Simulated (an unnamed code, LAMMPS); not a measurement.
**Liquid mixture of diethyl ether and H2O at 340 K (219 atoms), the geometry as built**

9 diethyl ether, 28 H2O placed at random, at 0.785 g/cm³; overlaps pushed apart, then 10 ps at 450 K with MMFF94 bonds, angles, torsions, charges and radii (Halgren, J. Comput. Chem. 17, 490 (1996)) in harmonic and 12-6 forms; SPC/E water (Berendsen, Grigera and Straatsma, J. Phys. Chem. 91, 6269 (1987)). Snapshot after 20 ps at 340 K and fixed volume.

This is the geometry as built. Method: Kohn-Sham DFT, PBE+D4, PAW (set soft_2), plane waves (unnamed code); cutoff 420 eV, Γ point, gaussian smearing of 0.05 eV; density 0.785 g/cm³.

Cell vectors (Å):

```
13.532 0.000 0.000
0.000 13.532 0.000
0.000 0.000 13.532
```

Positions in Å, forces in eV/Å, q the intrinsic-atomic-orbital charge in e:

```tsv
atom	x	y	z	q	fx	fy	fz
C1	2.13	3.62	8.72	-0.51	0.75	1.23	-0.55
C2	0.96	2.69	8.89	-0.12	0.50	0.93	1.46
O3	1.49	1.41	9.17	-0.39	-0.81	0.04	0.54
C4	0.41	0.56	9.62	-0.12	2.60	-0.70	0.71
C5	1.15	12.80	9.91	-0.50	0.80	-0.57	0.26
H6	2.85	3.23	7.99	0.16	0.00	-0.09	-0.31
H7	2.73	3.70	9.66	0.18	-0.50	0.03	-0.26
H8	1.88	4.66	8.35	0.18	-0.07	-0.97	0.50
H9	0.34	3.09	9.73	0.14	0.09	-0.38	-0.03
H10	0.30	2.53	8.09	0.17	-0.89	0.51	-1.64
H11	0.08	1.00	10.59	0.15	-0.77	-0.15	-0.60
H12	13.25	0.37	8.82	0.17	-1.01	0.48	-0.27
H13	1.68	12.42	8.98	0.18	-0.63	0.35	1.04
H14	1.93	13.05	10.69	0.17	-0.56	-0.56	-0.65
H15	0.47	12.02	10.31	0.17	0.28	0.15	-0.14
C16	9.32	1.85	12.81	-0.55	0.16	-1.33	-0.92
C17	10.13	1.67	0.49	-0.14	0.27	0.94	0.67
O18	10.36	2.95	1.23	-0.37	-0.89	-1.86	-0.16
C19	10.94	4.00	0.49	-0.13	2.04	0.64	1.60
C20	11.71	4.91	1.50	-0.54	0.75	-2.04	-1.76
H21	10.06	2.14	12.06	0.18	-0.52	0.07	-0.99
H22	8.58	2.58	12.95	0.21	-1.10	1.05	-0.03
H23	8.79	0.88	12.60	0.18	0.66	0.84	-0.30
H24	9.62	0.95	1.09	0.20	-0.49	-0.04	1.64
H25	11.04	1.15	0.23	0.16	1.05	0.29	0.12
H26	11.76	3.62	13.46	0.16	0.32	-0.48	-1.32
H27	10.30	4.67	13.51	0.17	-1.41	0.17	-1.25
H28	12.21	4.15	2.07	0.19	0.25	0.14	1.25
H29	12.50	5.44	0.98	0.16	0.00	0.35	-0.26
H30	11.07	5.57	1.98	0.19	-1.07	1.06	1.42
C31	9.28	8.68	4.59	-0.52	0.31	-0.17	-3.12
C32	10.32	8.19	5.59	-0.12	-0.98	1.15	-1.87
O33	10.99	9.30	6.13	-0.39	0.40	0.22	0.28
C34	11.95	8.79	7.07	-0.11	0.97	0.90	-0.18
C35	12.61	10.01	7.74	-0.58	-1.77	-0.15	-4.22
H36	9.75	9.13	3.62	0.14	-0.44	-0.91	1.55
H37	8.62	9.49	4.86	0.20	-0.15	0.38	1.03
H38	8.58	7.89	4.20	0.19	0.72	0.21	0.47
H39	9.84	7.67	6.35	0.16	-1.20	-1.11	1.87
H40	10.99	7.43	5.16	0.15	0.55	0.06	-0.51
H41	11.45	8.11	7.71	0.16	-0.81	-0.72	1.34
H42	12.59	8.16	6.48	0.16	1.00	-0.26	-0.13
H43	13.06	10.48	6.83	0.18	0.26	0.18	0.79
H44	11.76	10.62	7.94	0.19	-0.51	0.82	0.76
H45	13.29	9.96	8.51	0.22	1.55	-0.67	1.86
C46	4.98	9.78	4.34	-0.54	2.03	0.48	-0.35
C47	3.64	9.73	5.00	-0.13	1.42	0.35	0.62
O48	3.14	8.45	4.83	-0.38	-0.16	-1.12	1.19
C49	2.12	8.16	5.77	-0.12	-0.77	0.68	-1.74
C50	1.64	6.80	5.48	-0.53	0.57	-2.92	-0.22
H51	5.37	10.79	4.23	0.17	-0.63	0.57	-0.60
H52	5.20	9.19	3.42	0.17	-0.86	0.35	0.33
H53	5.76	9.49	5.01	0.19	0.55	-1.09	0.94
H54	3.70	10.18	6.05	0.14	-0.02	-1.03	-0.61
H55	3.00	10.35	4.48	0.17	-1.81	2.04	-1.27
H56	2.44	8.33	6.77	0.18	0.71	0.01	1.41
H57	1.27	8.87	5.64	0.13	0.19	0.06	-0.08
H58	1.92	5.96	6.18	0.16	-0.36	1.02	-0.19
H59	0.61	6.72	5.26	0.19	-1.65	0.07	0.56
H60	1.98	6.38	4.52	0.19	0.72	0.60	0.01
C61	1.91	7.04	0.67	-0.56	-0.83	0.83	1.70
C62	1.43	6.62	12.87	-0.09	-0.84	1.39	0.80
O63	2.17	5.55	12.54	-0.36	0.88	-3.16	-1.64
C64	1.75	4.37	13.24	-0.10	0.31	-0.84	0.32
C65	2.64	3.17	12.95	-0.54	0.07	1.63	-1.59
H66	1.47	6.37	1.37	0.18	-0.63	-0.54	1.14
H67	1.60	8.02	0.97	0.17	-0.39	0.80	0.21
H68	2.94	6.96	0.97	0.18	1.04	-0.10	-0.79
H69	0.34	6.36	12.94	0.13	0.31	0.31	-0.20
H70	1.56	7.44	12.17	0.18	0.08	0.08	-0.72
H71	1.76	4.54	0.81	0.15	-0.13	0.02	-0.45
H72	0.72	4.08	12.93	0.14	0.05	0.45	0.10
H73	2.31	2.38	13.52	0.20	-0.83	-1.73	2.08
H74	2.37	2.76	11.94	0.17	1.11	0.69	0.06
H75	3.70	3.36	13.23	0.19	-0.45	-0.17	-0.78
C76	13.36	12.53	0.32	-0.53	0.46	-2.19	-0.13
C77	13.16	11.69	1.58	-0.12	1.90	1.02	-0.73
O78	12.52	10.49	1.23	-0.37	-0.35	1.68	-1.30
C79	12.46	9.70	2.33	-0.12	-3.35	-2.10	0.81
C80	11.78	8.42	1.82	-0.50	-0.32	-0.14	-0.01
H81	12.36	12.80	13.46	0.17	0.46	-0.38	-0.38
H82	0.52	11.87	13.23	0.17	-1.03	0.97	-0.34
H83	0.36	13.42	0.53	0.20	0.69	1.18	0.42
H84	0.56	11.36	2.11	0.15	0.04	0.65	-0.41
H85	12.68	12.36	2.26	0.17	-1.20	-0.11	1.10
H86	13.41	9.45	2.71	0.17	1.49	-0.17	0.76
H87	11.81	10.16	3.11	0.14	0.48	-0.04	0.16
H88	12.56	8.03	1.13	0.16	-0.43	-0.70	0.13
H89	11.48	7.71	2.63	0.17	0.57	0.32	-0.58
H90	10.86	8.61	1.19	0.16	0.81	0.12	0.66
C91	2.07	3.18	4.30	-0.54	1.24	-0.06	-1.07
C92	1.35	2.09	4.97	-0.09	-0.21	-1.21	1.06
O93	0.09	2.70	5.35	-0.39	-0.23	0.40	0.28
C94	12.52	1.82	5.37	-0.13	0.46	-1.15	-0.13
C95	12.01	1.46	4.01	-0.55	-1.17	-0.36	-0.87
H96	2.25	3.99	4.95	0.18	0.33	1.13	1.09
H97	1.61	3.62	3.43	0.18	-0.89	-0.06	-0.43
H98	3.03	2.86	3.90	0.19	0.65	-0.35	0.11
H99	1.28	1.19	4.28	0.16	-0.48	0.66	0.42
H100	1.89	1.69	5.91	0.14	-0.70	0.67	-1.20
H101	12.83	0.91	5.85	0.15	0.28	-0.76	0.59
H102	11.68	2.16	5.97	0.19	0.09	0.95	0.37
H103	12.51	1.93	3.14	0.17	-0.63	0.26	0.50
H104	11.97	0.41	3.80	0.18	1.05	-1.22	0.05
H105	10.91	1.51	4.08	0.19	-0.08	1.25	-0.72
C106	5.03	5.21	6.67	-0.52	-2.86	-1.01	0.20
C107	5.71	4.04	6.04	-0.12	-0.75	1.64	-2.21
O108	6.80	3.67	6.76	-0.33	1.60	0.25	1.08
C109	6.37	2.81	7.76	-0.12	0.08	0.38	2.86
C110	7.50	2.68	8.74	-0.52	1.90	1.11	1.26
H111	4.11	5.51	6.11	0.17	0.65	-0.18	0.14
H112	5.63	6.08	6.78	0.19	0.89	0.81	0.17
H113	4.61	4.85	7.65	0.16	0.43	0.66	-0.32
H114	5.11	3.18	5.84	0.16	-1.33	-0.99	0.24
H115	6.03	4.26	5.03	0.17	0.52	0.56	-0.44
H116	5.45	3.16	8.30	0.15	0.52	0.31	-0.38
H117	6.05	1.91	7.31	0.17	-0.09	-1.61	-0.47
H118	7.39	2.09	9.67	0.19	-0.64	-0.29	-0.50
H119	8.36	2.27	8.20	0.16	0.23	-0.08	0.02
H120	7.92	3.68	9.22	0.15	-1.10	-1.25	-1.24
C121	10.53	6.90	11.69	-0.58	-0.83	-0.28	-3.30
C122	9.39	7.86	11.59	-0.14	-0.47	-0.02	-0.81
O123	8.45	7.46	10.55	-0.39	0.34	0.37	0.43
C124	8.87	7.75	9.20	-0.13	-1.98	2.23	0.80
C125	7.63	7.71	8.33	-0.52	0.14	-2.28	0.88
H126	11.33	7.16	10.99	0.19	-0.03	-0.10	-0.19
H127	10.16	5.90	11.41	0.19	0.05	0.01	-0.02
H128	10.98	6.79	12.59	0.21	1.30	-0.01	3.41
H129	8.82	8.01	12.49	0.19	-0.52	-0.52	0.70
H130	9.69	8.86	11.36	0.18	0.62	0.88	-0.38
H131	9.26	8.81	9.19	0.15	0.37	-0.94	-0.09
H132	9.48	6.99	8.83	0.19	1.99	-1.08	-0.46
H133	6.82	8.21	8.80	0.17	-0.84	0.61	0.09
H134	7.83	8.08	7.36	0.20	0.12	0.58	-1.16
H135	7.33	6.63	8.24	0.18	0.05	0.72	-0.10
O136	7.44	10.12	1.53	-0.75	-0.02	-0.10	-0.59
H137	7.02	10.48	0.70	0.39	0.27	-0.33	0.62
H138	7.42	9.12	1.51	0.38	-0.11	0.50	-0.16
O139	6.63	6.38	12.12	-0.78	0.03	-0.25	0.41
H140	7.27	6.83	11.51	0.37	-0.31	-0.60	0.26
H141	7.04	6.29	13.03	0.38	-0.32	0.65	-0.69
O142	4.41	0.44	12.86	-0.77	-0.75	0.19	-0.01
H143	3.53	0.92	12.86	0.38	1.14	-1.02	0.38
H144	4.34	13.13	13.39	0.39	-0.53	0.73	-0.40
O145	3.68	11.62	0.96	-0.72	0.66	-0.75	-0.40
H146	3.16	10.91	0.50	0.39	0.67	0.42	0.14
H147	4.61	11.29	1.15	0.40	-1.31	0.02	-0.41
O148	12.46	4.86	7.03	-0.81	-0.52	-0.19	-0.42
H149	13.06	4.15	6.64	0.38	-0.96	0.58	-0.14
H150	11.58	4.84	6.57	0.39	1.46	-0.41	0.41
O151	6.44	11.61	12.74	-0.80	-0.09	0.32	-0.19
H152	6.38	10.92	12.02	0.38	0.03	1.05	-0.14
H153	6.27	12.52	12.35	0.40	0.19	-1.39	0.29
O154	5.09	8.93	0.11	-0.72	-0.56	-0.43	-0.51
H155	4.29	8.38	0.37	0.40	0.77	0.75	-0.86
H156	5.12	9.02	12.65	0.40	-0.48	-0.39	1.13
O157	3.75	0.33	5.53	-0.74	-0.50	-0.90	-0.25
H158	4.26	0.57	4.70	0.38	-0.15	-0.54	0.78
H159	3.12	13.11	5.32	0.39	1.01	1.15	-0.37
O160	6.12	5.69	3.14	-0.77	-0.01	-0.23	0.15
H161	7.02	5.35	2.86	0.39	-0.80	-0.83	0.50
H162	5.51	4.92	3.33	0.40	1.12	0.86	-0.72
O163	3.98	6.83	10.86	-0.81	-0.07	-0.33	0.13
H164	4.79	6.68	11.42	0.38	-0.82	-0.24	-0.47
H165	3.30	6.12	11.06	0.38	1.13	0.65	0.24
O166	9.84	11.54	2.10	-0.76	0.16	-0.19	-0.60
H167	9.00	11.18	1.70	0.38	0.84	-0.42	0.09
H168	10.63	11.12	1.65	0.38	-0.95	0.40	0.19
O169	1.95	9.87	12.97	-0.75	-0.83	-0.05	-0.17
H170	1.02	9.78	13.34	0.38	1.04	0.11	-0.83
H171	1.93	9.68	11.99	0.40	-0.08	0.24	0.78
O172	7.31	12.23	3.10	-0.75	0.91	0.30	0.06
H173	8.24	12.49	2.87	0.38	-1.24	-0.70	0.23
H174	7.14	11.29	2.81	0.38	0.48	0.71	-0.16
O175	5.74	2.82	1.65	-0.80	0.34	-0.10	0.70
H176	6.65	2.98	2.03	0.37	-0.64	0.38	-0.77
H177	5.72	3.09	0.69	0.38	0.65	-0.20	0.46
O178	7.00	7.27	1.15	-0.78	0.22	0.38	0.09
H179	6.60	6.84	1.95	0.38	-0.34	0.29	-0.64
H180	6.30	7.79	0.66	0.36	0.02	-0.38	0.50
O181	5.83	0.81	3.60	-0.80	-0.41	0.32	-0.20
H182	5.75	1.42	2.81	0.38	0.18	-0.37	0.28
H183	6.51	0.11	3.41	0.37	-0.69	0.26	-0.35
O184	9.14	0.26	6.40	-0.72	0.23	-0.44	1.23
H185	9.18	13.51	7.36	0.40	0.31	0.26	-1.41
H186	9.48	13.05	5.82	0.39	0.22	-0.26	0.38
O187	5.28	11.75	8.48	-0.79	-0.10	-0.07	-0.09
H188	5.83	11.81	7.64	0.39	-0.48	0.59	0.52
H189	4.78	12.60	8.61	0.38	0.52	-0.62	-0.40
O190	2.77	9.44	9.88	-0.79	0.43	0.06	0.37
H191	3.54	10.05	10.08	0.39	-0.74	-1.21	-0.42
H192	3.10	8.49	9.84	0.40	0.27	1.11	0.41
O193	6.27	10.14	10.38	-0.78	0.28	-1.19	0.10
H194	5.77	10.61	9.66	0.38	0.46	0.18	-0.20
H195	6.71	9.33	10.01	0.37	-0.70	1.21	0.47
O196	6.76	12.66	6.23	-0.78	-0.61	0.03	-0.47
H197	7.49	13.31	6.45	0.37	-0.59	-0.50	-0.88
H198	6.41	12.86	5.31	0.38	0.69	-0.02	1.37
O199	5.07	1.90	10.45	-0.80	-0.21	-0.46	0.52
H200	4.94	1.31	9.66	0.38	-0.05	0.33	0.91
H201	4.85	1.39	11.28	0.37	0.11	-0.14	-1.14
O202	8.62	2.63	5.24	-0.83	0.47	-0.16	-0.31
H203	8.80	1.68	5.50	0.37	-0.31	1.22	0.12
H204	8.07	3.07	5.94	0.37	0.17	-0.61	-0.47
O205	10.37	11.84	4.81	-0.78	-0.04	-0.27	0.03
H206	10.63	10.95	5.18	0.38	-0.40	0.79	-0.41
H207	10.01	11.74	3.89	0.37	0.51	-0.34	0.65
O208	6.26	3.56	12.63	-0.76	-0.46	0.11	-0.48
H209	5.87	3.06	11.86	0.39	0.45	0.86	0.43
H210	6.21	4.54	12.44	0.38	0.03	-0.91	-0.42
O211	8.35	3.98	2.66	-0.79	-0.31	-0.09	0.09
H212	8.58	3.56	3.54	0.39	-0.01	-0.09	-0.57
H213	8.93	3.60	1.94	0.37	0.04	0.04	0.96
O214	3.94	0.58	8.18	-0.76	-0.12	0.41	0.12
H215	3.93	0.27	7.23	0.38	0.00	0.88	0.17
H216	3.29	1.34	8.29	0.38	0.43	-1.38	-0.20
O217	3.04	13.42	2.76	-0.84	0.08	0.29	0.16
H218	3.98	0.18	2.96	0.36	-0.76	-0.62	-0.75
H219	3.07	12.74	2.02	0.37	0.64	0.53	0.74
```

The force components of 0.85 eV/Å r.m.s. hold both thermal displacement and the mismatch between the potential that made the cell and DFT, above all in bond lengths inside molecules. The network of contacts between molecules at the start is that of the classical potential that made the cell, and needn't be the one that DFT or experiment would give. The density was typed from a rule of thumb and may lie off the real one at this temperature. Only the Γ point is sampled, in a cell whose shortest periodic width is 14 Å.

The r.m.s. force component is 0.854 eV/Å; the longest force, 4.58 eV/Å, acts on C35.

The run (unnamed code, SCF and DOS, PBE+D4, H146C36O37, 219 atoms, k-mesh 1×1×1, cutoff 420 eV) took 9.7 s on 8 threads of AMD EPYC 9R45 (Zen 5), shared host.

[Logs are printed without paths, hosts, clocks, repeated set-up lines and the standing remarks that a program may print on its own settings, such as how far it seeks lower states.]

[Hosts, paths, dates, database ids (printed as entryN), source tags and the programs' standing remarks are cut or masked in the printed files.]

[The MMFF94 radii named for the starting cell were scaled by 0.96; in molecules described by MMFF94, hydrogen bound to N, O or S took a small fixed 12-6 site in their place.]
